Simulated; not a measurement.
**The hydrogen interstitial H_i (bond centre, by S) in LaS2 (P2_1/c) at charge −1**

Wanted: the geometry of H_i (bond centre, by S) at charge −1 in LaS2 (P2_1/c), and the states that it brings. We take a cell of 48 host atoms with 1 H put in.

Method: plane-wave PAW DFT, PBEsol and LDA; relaxation and single points of a defect supercell at fixed charge in a uniform background.

**1. The structure**

The cell holds 49 atoms: 16 La, 32 S and 1 H. Its edges and angles: a = 12.130 Å, b = 12.155 Å, c = 12.130 Å, α = 96.2°, β = 140.8°, γ = 96.7°. It derives from LaS2 (space group P2_1/c). Nearest the centre at fractional (0.250, 0.250, 0.000): H49 at 0.00 Å, S29 at 1.07 Å, S21 at 1.07 Å, La9 at 2.74 Å, La1 at 2.74 Å, S41 at 3.29 Å, S33 at 3.29 Å, S25 at 3.47 Å. The cell carries charge −1.

Known beforehand: the electronic dielectric constant, principal values (8.03, 9.13, 10.73), and the static one, principal values (16.63, 20.71, 22.42), computed on the host (DFPT, PBEsol).

The cell's shortest repeat is 8.1 Å.

**2. Relaxing the atoms, PBEsol**

Each atom starts 0.05 Å or so off its site in a random direction: a symmetric start keeps its symmetry, and would miss off-centre moves and Jahn–Teller distortions. Forces are taken at the zone centre alone. The cell holds 1 electron more than the neutral one, with a uniform background that keeps it neutral on the whole.

qm1.relax/input.yaml

```yaml
crystal:
  lattice:
    - [-8.10155583, 4.07306162, 8.05640467]
    - [8.11194877, -4.07306162, 8.08463659]
    - [8.10155583, 4.07306162, -8.05640467]
  atoms:
    - { symbol: La, position: [0.32793804, 0.04663216, 0.00461725] }
    - { symbol: La, position: [0.32793804, 0.54663216, 0.50461725] }
    - { symbol: La, position: [0.82793804, 0.04663216, 0.50461725] }
    - { symbol: La, position: [0.82793804, 0.54663216, 0.00461725] }
    - { symbol: La, position: [0.45798509, 0.20336784, 0.53130588] }
    - { symbol: La, position: [0.45798509, 0.70336784, 0.03130588] }
    - { symbol: La, position: [0.95798509, 0.20336784, 0.03130588] }
    - { symbol: La, position: [0.95798509, 0.70336784, 0.53130588] }
    - { symbol: La, position: [0.17206196, 0.45336784, 0.99538275] }
    - { symbol: La, position: [0.17206196, 0.95336784, 0.49538275] }
    - { symbol: La, position: [0.67206196, 0.45336784, 0.49538275] }
    - { symbol: La, position: [0.67206196, 0.95336784, 0.99538275] }
    - { symbol: La, position: [0.04201491, 0.29663216, 0.46869412] }
    - { symbol: La, position: [0.04201491, 0.79663216, 0.96869412] }
    - { symbol: La, position: [0.54201491, 0.29663216, 0.96869412] }
    - { symbol: La, position: [0.54201491, 0.79663216, 0.46869412] }
    - { symbol: S, position: [0.22522805, 0.05436594, 0.17263564] }
    - { symbol: S, position: [0.22522805, 0.55436594, 0.67263564] }
    - { symbol: S, position: [0.72522805, 0.05436594, 0.67263564] }
    - { symbol: S, position: [0.72522805, 0.55436594, 0.17263564] }
    - { symbol: S, position: [0.1182697, 0.19563406, 0.92086211] }
    - { symbol: S, position: [0.1182697, 0.69563406, 0.42086211] }
    - { symbol: S, position: [0.6182697, 0.19563406, 0.42086211] }
    - { symbol: S, position: [0.6182697, 0.69563406, 0.92086211] }
    - { symbol: S, position: [0.27477195, 0.44563406, 0.82736436] }
    - { symbol: S, position: [0.27477195, 0.94563406, 0.32736436] }
    - { symbol: S, position: [0.77477195, 0.44563406, 0.32736436] }
    - { symbol: S, position: [0.77477195, 0.94563406, 0.82736436] }
    - { symbol: S, position: [0.3817303, 0.30436594, 0.07913789] }
    - { symbol: S, position: [0.3817303, 0.80436594, 0.57913789] }
    - { symbol: S, position: [0.8817303, 0.30436594, 0.57913789] }
    - { symbol: S, position: [0.8817303, 0.80436594, 0.07913789] }
    - { symbol: S, position: [0.31813334, 0.36945127, 0.31271023] }
    - { symbol: S, position: [0.31813334, 0.86945127, 0.81271023] }
    - { symbol: S, position: [0.81813334, 0.36945127, 0.81271023] }
    - { symbol: S, position: [0.81813334, 0.86945127, 0.31271023] }
    - { symbol: S, position: [0.44325896, 0.38054873, 0.69868207] }
    - { symbol: S, position: [0.44325896, 0.88054873, 0.19868207] }
    - { symbol: S, position: [0.94325896, 0.38054873, 0.19868207] }
    - { symbol: S, position: [0.94325896, 0.88054873, 0.69868207] }
    - { symbol: S, position: [0.18186666, 0.13054873, 0.68728977] }
    - { symbol: S, position: [0.18186666, 0.63054873, 0.18728977] }
    - { symbol: S, position: [0.68186666, 0.13054873, 0.18728977] }
    - { symbol: S, position: [0.68186666, 0.63054873, 0.68728977] }
    - { symbol: S, position: [0.05674104, 0.11945127, 0.30131793] }
    - { symbol: S, position: [0.05674104, 0.61945127, 0.80131793] }
    - { symbol: S, position: [0.55674104, 0.11945127, 0.80131793] }
    - { symbol: S, position: [0.55674104, 0.61945127, 0.30131793] }
    - { symbol: H, position: [0.25, 0.25, 0.0] }
  host:
    repeats: [1, 1, 1]
    atoms:
      - { symbol: La, position: [0.32793804, 0.04663216, 0.00461725] }
      - { symbol: La, position: [0.32793804, 0.54663216, 0.50461725] }
      # ... 46 more atoms of the perfect host
total_charge: -1
basis:
  ecutwfc: 420
  xc_grid: 2
hamiltonian:
  xc: pbesol
kpoints:
  mp_grid: { grid: [1, 1, 1] }
scf:
  occupations: { method: fixed }
  max_iter: 60
output:
  forces: true
  charged_corrections:
    epsilon: [[8.03, 0.0, 0.07], [0.0, 9.13, 0.0], [0.07, 0.0, 10.73]]
    static_epsilon: [[16.66, 0.0, -0.42], [0.0, 20.71, 0.0], [-0.42, 0.0, 22.39]]
    defect_position: [0.25, 0.25, 0.0]
relax:
  f_tol: 0.02
  max_steps: 80
  random_displacement: { amplitude: 0.05, seed: 7030 }
checkpoint:
  write: "../qm1.relax.run"
  compress: false
  write_wavefunctions: true
  write_every: 100000
```

Started as:

```bash
$ dft run input.yaml --threads 4 --pin off --max-ram 6594MiB --backend cpu --events-out ev --progress --plain --runs-dir out
```

Numbers of over 12 decimals in the logs are rounded to 6 here.

What it wrote:

```text
[... repeated set-up lines and file paths are left out, and long positions are rounded to six places ...]
Engine: dft, aarch64-unknown-linux-gnu
Pseudopotentials: kind: paw
Pseudopotential: La, paw, valence charge 11, recommended cutoff 420 eV (normal), La.paw
Pseudopotential: S, paw, valence charge 6, recommended cutoff 420 eV (normal), S.paw
Pseudopotential: H, paw, valence charge 1, recommended cutoff 420 eV (normal), H.paw
Functional definition: PBEsol
  exchange = pbesol_x
  correlation = pbesol_c
Crystal: 49 atoms, lattice volume = 1065.931 Å³
Basis set: ecut = 420 eV, 20813 PW (Γ), exchange–correlation on 180×180×180 points (8 copies of the dense FFT grid, shifted against one another)
Bands: 234, of which v1, the nominal top of the filled ones, is band 185 counted from 1 (184 counted from 0)
Symmetry: 1 space group operations
k-points: 1
Non-local potential: La, projectors of the file, l = 0: 3, l = 1: 2, l = 2: 2, l = 3: 3
Non-local potential: S, projectors of the file, l = 0: 2, l = 1: 2, l = 2: 2
Non-local potential: H, projectors of the file, l = 0: 2, l = 1: 1
PAW form: soft (Blöchl's): semilocal exchange-correlation on the pseudo side does not see the compensation charge
PAW frozen core: La, regenerated for the run's functional, and the local potential with it (the file was generated under x = pbe(κ = 0.804, μ = 0.219515), c = pbe(β = 0.066725))
PAW frozen core: S, regenerated for the run's functional, and the local potential with it (the file was generated under x = pbe(κ = 0.804, μ = 0.219515), c = pbe(β = 0.066725))
PAW one-centre angular grid: La, 590 points (default); XC on 64 Gauss nodes
PAW one-centre angular grid: S, 110 points (default); XC on 64 Gauss nodes
PAW one-centre angular grid: H, 110 points (default); XC on 64 Gauss nodes
Initial density: superposition of atomic densities (neutral atoms scaled as one to the charged cell's electrons: chi_scale 0, normalization atom), corrected by the library's trained network
Initial wavefunctions: pseudopotential atomic-orbital guess
Functional: x = pbesol(κ = 0.804, μ = 0.123457), c = pbesol(β = 0.046)
SCF iter   1: F=—  HF=-126984.569890 eV  |F-HF|=—  |Δ(HF+E_count)|=         —  Δρ=8.98e-3  dr2=1.89e0  ethr=1.77e-3  ⟨swp⟩=6.0  Hψ=1059  notcnv=0  defer=44
preconditioner: auto → Resta (q_TF=auto, 2.287 Å⁻¹)  ε∞=4.9  [insulator: Δε(μ)=1.036 eV  Ē_g=10.598 eV  n_scr=218 (ndim 8)  ℏωp=20.8 eV  f_vac=0.000  ε∞_Penn≈4.9]
SCF iter   2: F=—  HF=-126984.177419 eV  |F-HF|=—  |Δ(HF+E_count)|=   3.92e-1  Δρ=4.09e-3  dr2=2.83e-1  ethr=5.12e-4  ⟨swp⟩=4.0  Hψ=431  notcnv=0  defer=46
SCF iter   3: F=—  HF=-126984.123562 eV  |F-HF|=—  |Δ(HF+E_count)|=   5.39e-2  Δρ=1.28e-3  dr2=2.50e-2  ethr=7.65e-5  ⟨swp⟩=4.0  Hψ=367  notcnv=0  defer=47
SCF iter   4: F=—  HF=-126984.121473 eV  |F-HF|=—  |Δ(HF+E_count)|=   2.09e-3  Δρ=4.18e-4  dr2=4.43e-3  ethr=6.75e-6  ⟨swp⟩=4.0  Hψ=382  notcnv=0  defer=47
SCF iter   5: F=—  HF=-126984.120979 eV  |F-HF|=—  |Δ(HF+E_count)|=   4.94e-4  Δρ=1.20e-4  dr2=2.73e-4  ethr=1.20e-6  ⟨swp⟩=3.0  Hψ=321  notcnv=0  defer=47
SCF iter   6: F=—  HF=-126984.120997 eV  |F-HF|=—  |Δ(HF+E_count)|=   1.88e-5  Δρ=3.60e-5  dr2=2.05e-5  ethr=7.39e-8  ⟨swp⟩=2.0  Hψ=277  notcnv=0  defer=47
SCF iter   7: F=-126984.120999 eV  HF=-126984.121000 eV  |F-HF|=1.58e-6  |Δ(HF+E_count)|=   2.69e-6  Δρ=1.08e-5  dr2=2.84e-6  ethr=2.70e-9  ⟨swp⟩=5.0  Hψ=778  notcnv=0
SCF 1 converged in 7 iterations: F = -126984.120999 eV  dr2 = 2.84e-6
  greatest PAW one-centre occupation: 0.972 electrons in one spin orbital (limit 2), on the La atom at site 13 (counted from 0), in its partial waves of l = 0
relax step   1: F+E_penalty+E_count = -126984.12099860 eV  Δ(F+E_penalty+E_count) = +0.000e0 eV  max|allowed force component| = 2.066e1 eV/Å  Δτ_max = 0.0000 Å  (7 SCF iters, dr2 threshold 1.00e-5 eV, accepted)
[... the SCF cycles and remarks between the steps are left out from here to the last step ...]
relax step   2: F+E_penalty+E_count = -126990.01777439 eV  Δ(F+E_penalty+E_count) = -5.897e0 eV  max|allowed force component| = 9.866e0 eV/Å  Δτ_max = 0.1949 Å  (6 SCF iters, dr2 threshold 1.00e-4 eV, accepted)
relax step   3: F+E_penalty+E_count = -126993.07562970 eV  Δ(F+E_penalty+E_count) = -3.058e0 eV  max|allowed force component| = 3.244e0 eV/Å  Δτ_max = 0.1981 Å  (6 SCF iters, dr2 threshold 1.00e-4 eV, accepted)
relax step   4: F+E_penalty+E_count = -126993.86419200 eV  Δ(F+E_penalty+E_count) = -7.886e-1 eV  max|allowed force component| = 4.865e-1 eV/Å  Δτ_max = 0.1708 Å  (6 SCF iters, dr2 threshold 1.00e-4 eV, accepted)
relax step   5: F+E_penalty+E_count = -126993.91473257 eV  Δ(F+E_penalty+E_count) = -5.054e-2 eV  max|allowed force component| = 1.152e-1 eV/Å  Δτ_max = 0.0739 Å  (6 SCF iters, dr2 threshold 1.48e-5 eV, accepted)
relax step   6: F+E_penalty+E_count = -126993.93930223 eV  Δ(F+E_penalty+E_count) = -2.457e-2 eV  max|allowed force component| = 2.030e-1 eV/Å  Δτ_max = 0.0915 Å  (7 SCF iters, dr2 threshold 8.30e-7 eV, accepted)
relax step   7: F+E_penalty+E_count = -126993.97841066 eV  Δ(F+E_penalty+E_count) = -3.911e-2 eV  max|allowed force component| = 4.542e-1 eV/Å  Δτ_max = 0.0663 Å  (7 SCF iters, dr2 threshold 2.58e-6 eV, accepted)
relax step   8: F+E_penalty+E_count = -126994.05625141 eV  Δ(F+E_penalty+E_count) = -7.784e-2 eV  max|allowed force component| = 6.237e-1 eV/Å  Δτ_max = 0.0880 Å  (5 SCF iters, dr2 threshold 1.00e-4 eV, accepted)
relax step   9: F+E_penalty+E_count = -126994.11350300 eV  Δ(F+E_penalty+E_count) = -5.725e-2 eV  max|allowed force component| = 6.410e-1 eV/Å  Δτ_max = 0.1945 Å  (5 SCF iters, dr2 threshold 1.00e-4 eV, accepted)
relax step  10: F+E_penalty+E_count = -126994.23105768 eV  Δ(F+E_penalty+E_count) = -1.176e-1 eV  max|allowed force component| = 1.987e-1 eV/Å  Δτ_max = 0.2000 Å  (5 SCF iters, dr2 threshold 1.00e-4 eV, accepted)
relax step  11: F+E_penalty+E_count = -126994.26077600 eV  Δ(F+E_penalty+E_count) = -2.972e-2 eV  max|allowed force component| = 2.357e-1 eV/Å  Δτ_max = 0.1474 Å  (6 SCF iters, dr2 threshold 3.79e-6 eV, accepted)
relax step  12: F+E_penalty+E_count = -126994.28290893 eV  Δ(F+E_penalty+E_count) = -2.213e-2 eV  max|allowed force component| = 3.346e-1 eV/Å  Δτ_max = 0.1730 Å  (6 SCF iters, dr2 threshold 5.34e-6 eV, accepted)
relax step  13: F+E_penalty+E_count = -126994.31582592 eV  Δ(F+E_penalty+E_count) = -3.292e-2 eV  max|allowed force component| = 5.047e-1 eV/Å  Δτ_max = 0.1944 Å  (4 SCF iters, dr2 threshold 1.00e-4 eV, accepted)
relax step  14: F+E_penalty+E_count = -126994.36477176 eV  Δ(F+E_penalty+E_count) = -4.895e-2 eV  max|allowed force component| = 5.425e-1 eV/Å  Δτ_max = 0.1951 Å  (5 SCF iters, dr2 threshold 1.00e-4 eV, accepted)
relax step  15: F+E_penalty+E_count = -126994.41012471 eV  Δ(F+E_penalty+E_count) = -4.535e-2 eV  max|allowed force component| = 6.574e-1 eV/Å  Δτ_max = 0.1951 Å  (5 SCF iters, dr2 threshold 1.00e-4 eV, accepted)
relax step  16: F+E_penalty+E_count = -126994.39439344 eV  Δ(F+E_penalty+E_count) = +1.573e-2 eV  max|allowed force component| = 2.892e-1 eV/Å  Δτ_max = 0.2000 Å  (5 SCF iters, dr2 threshold 1.00e-4 eV, rejected (line search))
relax step  17: F+E_penalty+E_count = -126994.44659557 eV  Δ(F+E_penalty+E_count) = -3.647e-2 eV  max|allowed force component| = 1.503e-1 eV/Å  Δτ_max = 0.0975 Å  (8 SCF iters, accepted)
relax step  18: F+E_penalty+E_count = -126994.44186103 eV  Δ(F+E_penalty+E_count) = +4.735e-3 eV  max|allowed force component| = 1.190e-1 eV/Å  Δτ_max = 0.1000 Å  (6 SCF iters, dr2 threshold 1.41e-6 eV, rejected (line search))
relax step  19: F+E_penalty+E_count = -126994.45347000 eV  Δ(F+E_penalty+E_count) = -6.874e-3 eV  max|allowed force component| = 4.557e-2 eV/Å  Δτ_max = 0.0492 Å  (7 SCF iters, accepted)
relax step  20: F+E_penalty+E_count = -126994.45494965 eV  Δ(F+E_penalty+E_count) = -1.480e-3 eV  max|allowed force component| = 4.352e-2 eV/Å  Δτ_max = 0.0486 Å  (6 SCF iters, accepted)
SCF iter   1: F=—  HF=-126994.455711 eV  |F-HF|=—  |Δ(HF+E_count)|=         —  Δρ=2.72e-4  dr2=6.32e-4  ethr=1.34e-6  ⟨swp⟩=5.0  Hψ=573  notcnv=0  defer=47
SCF iter   2: F=—  HF=-126994.455579 eV  |F-HF|=—  |Δ(HF+E_count)|=   1.31e-4  Δρ=1.41e-4  dr2=1.22e-4  ethr=1.71e-7  ⟨swp⟩=2.0  Hψ=360  notcnv=0  defer=47
SCF iter   3: F=—  HF=-126994.455581 eV  |F-HF|=—  |Δ(HF+E_count)|=   1.59e-6  Δρ=2.44e-5  dr2=8.87e-6  ethr=3.29e-8  ⟨swp⟩=2.0  Hψ=303  notcnv=0  defer=45
SCF iter   4: F=—  HF=-126994.455329 eV  |F-HF|=—  |Δ(HF+E_count)|=   2.52e-4  Δρ=6.59e-6  dr2=8.21e-7  ethr=2.40e-9  ⟨swp⟩=2.0  Hψ=303  notcnv=0  defer=45
SCF iter   5: F=—  HF=-126994.455329 eV  |F-HF|=—  |Δ(HF+E_count)|=   9.66e-9  Δρ=2.32e-6  dr2=1.04e-7  ethr=2.70e-11  ⟨swp⟩=5.0  Hψ=817  notcnv=0
SCF iter   6: F=-126994.455329 eV  HF=-126994.455329 eV  |F-HF|=7.20e-9  |Δ(HF+E_count)|=   1.19e-9  Δρ=7.34e-7  dr2=1.29e-8  ethr=2.70e-11  ⟨swp⟩=4.0  Hψ=695  notcnv=0
SCF 21 converged in 6 iterations: F = -126994.455329 eV  dr2 = 1.29e-8
relax step  21: F+E_penalty+E_count = -126994.45532869 eV  Δ(F+E_penalty+E_count) = -3.790e-4 eV  max|allowed force component| = 1.321e-2 eV/Å  Δτ_max = 0.0121 Å  (6 SCF iters, accepted)
NSCF: frozen V_eff on 1 k-points
the band table was solved once a step of the walk had ended and its energy, with any forces and stress, was formed, with the checks that follow a solve (1382 applications of the Hamiltonian). They found nothing against the state; [...]
SCF converged after 6 iterations
Free energy (F): -126994.455329 eV
Harris-Foulkes:  -126994.455329 eV  (|F-HF|=7.20e-9)
Internal energy: -126994.455329 eV  (E = F + TS)
E sigma→0 (E₀):  -126994.455329 eV
Fermi energy:    9.923931 eV
--- Per-component energies (eV) ---
  E_band       = -214.932253
  E_kinetic    = 6543.274827
  E_local      = -7496.831142  (includes V_loc(G=0)·N_el)
  E_nonlocal   = 2490.741263
  E_hartree    = 2338.809056
  E_xc         = -5334.229920
  E_vxc        = -5210.726816  (∫ρ·V_xc dr)
  E_paw        = -103968.506749  (= ΣΔE_a)
  E_vpaw       = -1219.007276  (= ΣTr[D̂ρ^β])
  E_aug_tail   = -0.001046  (compensation charges beyond the density's cutoff)
  E_ewald      = -21572.406147
  E_core_change = 4.694529  (= ΣΔE_core)
  E_smearing   = -0.000000  (= −TS)
  E_closure    = 0.000000  (closes the sum)
  E_deformation_potential = -17.393916  (in the stress; not in F)
  Σ components = -126994.455329   (vs F -126994.455329, Δ=0.00e0)
--- Forces (eV/Å), atoms counted from 1 ---
  atom   1  La    -0.00072144     0.00102362     0.00043056
  atom   2  La    -0.00145860     0.00014640     0.00103967
  [... 6 atoms left out ...]
  atom   9  La    -0.00185069    -0.00514343     0.00044499
  [... 7 atoms left out ...]
  atom  17  S      0.00100706    -0.00034937    -0.00114684
  [... 3 atoms left out ...]
  atom  21  S      0.00284480     0.00817535     0.00944125
  [... 1 atom left out ...]
  atom  23  S      0.00060515     0.00527217    -0.00567311
  [... 1 atom left out ...]
  atom  25  S     -0.00223991    -0.00576008    -0.00469985
  [... 3 atoms left out ...]
  atom  29  S     -0.01086481    -0.01320625    -0.00465182
  [... 3 atoms left out ...]
  atom  33  S      0.00179531    -0.00041856    -0.00213850
  [... 7 atoms left out ...]
  atom  41  S      0.00906569     0.00391148     0.00172907
  [... 7 atoms left out ...]
  atom  49  H      0.00018872     0.00569732    -0.00366411
  max |Σ_I F_I| component: 1.42e-5 eV/Å
--- Charged-cell corrections in eV (Makov–Payne, q = -1.000 e, ε = [[16.660, 0.000, -0.420], [0.000, 20.710, 0.000], [-0.420, 0.000, 22.390]]) ---
  F (periodic)     = -126994.455329  (uncorrected; the corrections below are reported, never added to it)
  E_corr1          = +0.096467  (monopole, q²α_M/2ε̄L, of the cell on which ε is isotropic)
  F Makov-Payne    = -126994.358862  (F + E_corr1; no measured alignment; for a localised charge, not one spread in a band: unchecked)
  no potential alignment in this run, which stands beside a crystal: run the host's input off dft write-host-input, and read the two finished runs by dft place-levels (neither reads a slab, a wire or a sheet, whose cell leaves a vacuum)
--- Band table (eV) ---
  k-point 0: bands = ["-22.2553", "-22.2338", "-22.2042", "-22.1974", [... 226 left out ...] "12.4649", "12.4777", "12.4843", "12.4882"]
--- Relaxed structure (21 steps of the walk, 19 accepted, 0 SCFs on fresh bases) ---
  F+E_penalty+E_count = -126994.45532869 eV   max|allowed force component| = 1.321e-2 eV/Å
  atoms:
    - { symbol: La, position: [0.313083, 0.040850, -0.008445] }
    - { symbol: La, position: [0.329498, 0.544362, 0.503020] }
    [... 6 atoms left out ...]
    - { symbol: La, position: [0.176554, 0.453840, 1.008784] }
    [... 7 atoms left out ...]
    - { symbol: S, position: [0.224230, 0.048579, 0.175325] }
    [... 3 atoms left out ...]
    - { symbol: S, position: [0.018742, 0.150322, 0.862140] }
    [... 1 atom left out ...]
    - { symbol: S, position: [0.628748, 0.206097, 0.423369] }
    [... 1 atom left out ...]
    - { symbol: S, position: [0.278785, 0.449486, 0.828002] }
    [... 3 atoms left out ...]
    - { symbol: S, position: [0.366663, 0.292327, 0.060768] }
    [... 3 atoms left out ...]
    - { symbol: S, position: [0.317125, 0.366914, 0.309118] }
    [... 7 atoms left out ...]
    - { symbol: S, position: [0.181719, 0.127333, 0.689017] }
    [... 7 atoms left out ...]
    - { symbol: H, position: [0.203118, 0.280218, -0.123690] }
```

Elapsed: 97 s, on 4 threads of Arm Neoverse V2, shared host; peak memory 1.3 GiB; 6.1 min of CPU time.

The steps of the relaxation:

| step | energy less that of the first step (eV) | largest force component (eV/Å) |
| --- | --- | --- |
| 1 | 0.0000 | 20.6599 |
| 2 | -5.8968 | 9.8658 |
| 3 | -8.9546 | 3.2443 |
| 4 | -9.7432 | 0.4865 |
| 5 | -9.7937 | 0.1152 |
| 6 | -9.8183 | 0.2030 |
| 7 | -9.8574 | 0.4542 |
| 8 | -9.9353 | 0.6237 |
| 9 | -9.9925 | 0.6410 |
| 10 | -10.1101 | 0.1987 |
| 11 | -10.1398 | 0.2357 |
| 12 | -10.1619 | 0.3346 |
| 13 | -10.1948 | 0.5047 |
| 14 | -10.2438 | 0.5425 |
| 15 | -10.2891 | 0.6574 |
| 16 | -10.2734 | 0.2892 |
| 17 | -10.3256 | 0.1503 |
| 18 | -10.3209 | 0.1190 |
| 19 | -10.3325 | 0.0456 |
| 20 | -10.3340 | 0.0435 |
| 21 | -10.3343 | 0.0132 |

Relaxation steps 16, 18 were tried and not accepted.

The atoms that moved most (Å, from the sites as typed, ahead of the random displacement, the mean shift of all atoms taken out):

| atom | dx | dy | dz | length |
| --- | --- | --- | --- | --- |
| H49 | -0.372 | -0.825 | 0.869 | 1.255 |
| S21 | -0.032 | -0.468 | -0.689 | 0.833 |
| S26 | 0.011 | 0.233 | 0.140 | 0.272 |
| La7 | 0.187 | -0.034 | -0.090 | 0.210 |
| S29 | -0.120 | -0.095 | -0.065 | 0.166 |
| S27 | 0.019 | 0.155 | 0.043 | 0.162 |
| S23 | 0.025 | 0.003 | 0.155 | 0.157 |
| La3 | -0.115 | -0.099 | 0.014 | 0.153 |

The largest force component ends at 0.0132 eV/Å, within the tolerance of 0.02 eV/Å. The energy fell by 10.33 eV, counted from the randomly displaced start.

Neighbours of H49 at the end:

| atom | distance (Å) |
| --- | --- |
| S29 | 1.396 |
| S21 | 2.459 |
| S25 | 2.465 |
| S31 | 2.527 |
| S41 | 2.596 |
| La9 | 2.714 |
| La15 | 3.309 |
| La1 | 3.331 |

Among the atoms that came to bonding distance: S19–S21 2.15 Å (from 3.08).

[end of part 1 of 2]

[Logs are printed without paths, hosts, clocks, repeated set-up lines and the standing remarks that a program may print on its own settings, such as how far it seeks lower states.]

[Hosts, paths, dates, database ids (printed as entryN), source tags and the programs' standing remarks are cut or masked in the printed files.]

[A defect's name tells the site on which it was built; relaxed atoms can leave that site.]

[For some hosts the program warned that the k-mesh of the response run may be too coarse for force constants and the static dielectric constant; such warnings are not shown here.]
